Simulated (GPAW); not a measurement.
# Energy-loss spectra of TiSe2 at finite momentum

What would EELS show for TiSe2 at finite q? The cell comes from an older database entry, whose edges can differ from later determinations, mostly by under a per cent.

Program: GPAW 26.7.0. Level of theory: DFT, LDA, plane-wave PAW (GPAW data sets), scalar-relativistic, RPA, finite momentum transfer. Results are calculated unless marked as measured.

Report form: the programs' logs are mostly left out.

## (1) The structure

The structure is trigonal, space group P-3m1 (No. 164). Conventional cell: a = 3.536 Å, b = 3.536 Å, c = 6.004 Å, α = 90.00°, β = 90.00°, γ = 120.00°. Nearest to Se lie 3 Ti at 2.55 Å. Nearest to Ti lie 6 Se at 2.55 Å. Farther neighbours and most contacts between anions are not listed.

## (2) Ground state

First the ground state: is it a metal or has it a gap?

This step: DFT, LDA, plane-wave PAW (GPAW data sets), scalar-relativistic, ground state (GPAW 26.7.0).

gs.py

```python
from ase import Atoms
from ase.dft.bandgap import bandgap
from gpaw import GPAW, PW, FermiDirac

atoms = Atoms(['Se', 'Se', 'Ti'],
              cell=[[3.536000000010, 0.000000000000, 0.000000000000],
                    [-1.768000000005, 3.062265827791, 0.000000000000],
                    [0.000000000000, 0.000000000000, 6.004000000000]],
              scaled_positions=[[0.666666666667, 0.333333333333, 0.744800000000],
                                [0.333333333333, 0.666666666667, 0.255200000000],
                                [0.000000000000, 0.000000000000, 0.000000000000]],
              pbc=[True, True, True])
atoms.calc = GPAW(mode=PW(450), xc='LDA', kpts={'size': (9, 9, 4), 'gamma': True},
                  occupations=FermiDirac(0.05), maxiter=150, txt='gs.txt')
print('energy (eV)', atoms.get_potential_energy())
print('Fermi level (eV)', atoms.calc.get_fermi_level())
print('valence electrons', atoms.calc.get_number_of_electrons())
print('gap (eV)', bandgap(atoms.calc, output=None)[0])
print('direct gap (eV)', bandgap(atoms.calc, direct=True, output=None)[0])
atoms.calc.write('gs.gpw')
```

Launch:

```bash
$ OMP_NUM_THREADS=1 python gs.py
```

Elapsed: 23 s, on 1 thread of Arm Neoverse V1, shared host; peak memory 0.16 GiB.

This step gave:

| Property | Result |
| --- | --- |
| energy | -19.15 eV |
| Fermi energy | 6.015 eV |
| electrons | 24 |

There are states at the Fermi level within the smearing, so the occupations stay smeared.

## (3) Bands for the response

The response needs many more empty bands than the density does.

This step: DFT, LDA, plane-wave PAW (GPAW data sets), scalar-relativistic, bands at fixed density (GPAW 26.7.0).

nscf.py

```python
from ase.dft.bandgap import bandgap
from gpaw import GPAW, FermiDirac

calc = GPAW('gs.gpw').fixed_density(kpts={'size': (16, 16, 8), 'gamma': True}, nbands=50, convergence={'bands': 44},
                                    occupations=FermiDirac(0.05), txt='nscf.txt')
print('gap (eV)', bandgap(calc, output=None)[0])
print('direct gap (eV)', bandgap(calc, direct=True, output=None)[0])
print('top band over the Fermi level (eV)', min(calc.get_eigenvalues(kpt=k)[43] for k in range(len(calc.get_ibz_k_points()))) - calc.get_fermi_level())
calc.write('full.gpw', mode='all')
```

Launch:

```bash
$ OMP_NUM_THREADS=1 python nscf.py
```

The job ended after 5.7 min (1 thread; peak memory 0.46 GiB).

## (4) Loss at finite momentum

At finite momentum transfer the loss function −Im 1/ε shows plasmons and single-particle transitions.

This step: DFT, LDA, plane-wave PAW (GPAW data sets), scalar-relativistic, RPA, finite momentum transfer (GPAW 26.7.0).

eels.py

```python
import numpy as np
from gpaw.response.df import DielectricFunction

df = DielectricFunction('full.gpw', frequencies={'type': 'nonlinear', 'domega0': 0.03, 'omega2': 8},
                        ecut=30,
                        eta=0.1,
                        nbands=44,
                        txt='df.txt')
for i, q_c in enumerate([[0.1250000000, 0.1250000000, 0.0000000000], [0.2500000000, 0.2500000000, 0.0000000000], [0.5000000000, 0.5000000000, 0.0000000000]]):
    df.get_eels_spectrum(xc='RPA', q_c=np.array(q_c), filename=f'eels_{i}.csv')
```

Launch:

```bash
$ OMP_NUM_THREADS=1 python eels.py
```

It took 4.8 min on 1 thread; peak memory 0.26 GiB.

Read-outs, printed or worked out from the files:

| Item | Value |
| --- | --- |
| centre of weight of the strongest loss peak in the window | 20.80 eV |

The loss function −Im 1/ε(q,E) has structure finer than the step of the table below, so its rows give means over 1 eV, whole bins alone (the curve runs from 0 to 26.3 eV). Peaks (eV: height): q = 0.44 Å⁻¹ 20.4: 2.05; q = 0.89 Å⁻¹ 23.7: 1.85; q = 1.78 Å⁻¹ 16.7: 0.538.

The momentum lies along (0.50, 0.87, 0.00); shown as far as the bands summed reach, 26 eV; sum at mesh points, not converged in k. Table of loss function −Im 1/ε(q,E) by energy loss; means over each step:

```csv
energy loss (eV),q = 0.44 Å⁻¹,q = 0.89 Å⁻¹,q = 1.78 Å⁻¹
1,0.0193,0.0149,0.00559
2,0.0459,0.0365,0.0230
3,0.0798,0.0662,0.0438
4,0.0939,0.0813,0.0623
5,0.136,0.0947,0.0773
6,0.210,0.157,0.0716
7,0.326,0.181,0.0562
8,0.281,0.270,0.0804
9,0.254,0.247,0.166
10,0.275,0.254,0.176
11,0.321,0.297,0.185
12,0.398,0.334,0.199
13,0.505,0.399,0.208
14,0.558,0.434,0.253
15,0.657,0.522,0.286
16,0.901,0.719,0.375
17,1.04,0.790,0.508
18,1.35,0.775,0.455
19,1.77,0.806,0.429
20,1.98,1.03,0.431
21,1.98,1.33,0.478
22,1.86,1.50,0.511
23,1.58,1.75,0.566
24,1.23,1.77,0.583
25,0.993,1.57,0.597
```

## (5) What came out

| Item | Value |
| --- | --- |
| centre of weight of the strongest loss peak in the window (loss at finite momentum, q = 0.44 per Å) | 20.8 eV |

**Reading.** At q = 0.44 Å⁻¹ the loss function has distinct maxima near 7.0 eV and 20.4 eV. Heights and fine structure depend on the k-mesh and the broadening typed. The window ends at 26 eV, and stronger loss can lie above it. 

[Machine, clock and banner lines and Python warnings are left out of the logs.]

[Logs are printed without paths, hosts, clocks, repeated set-up lines and the standing remarks that a program may print on its own settings, such as how far it seeks lower states.]

[Hosts, paths, dates, database ids (printed as entryN), source tags and the programs' standing remarks are cut or masked in the printed files.]
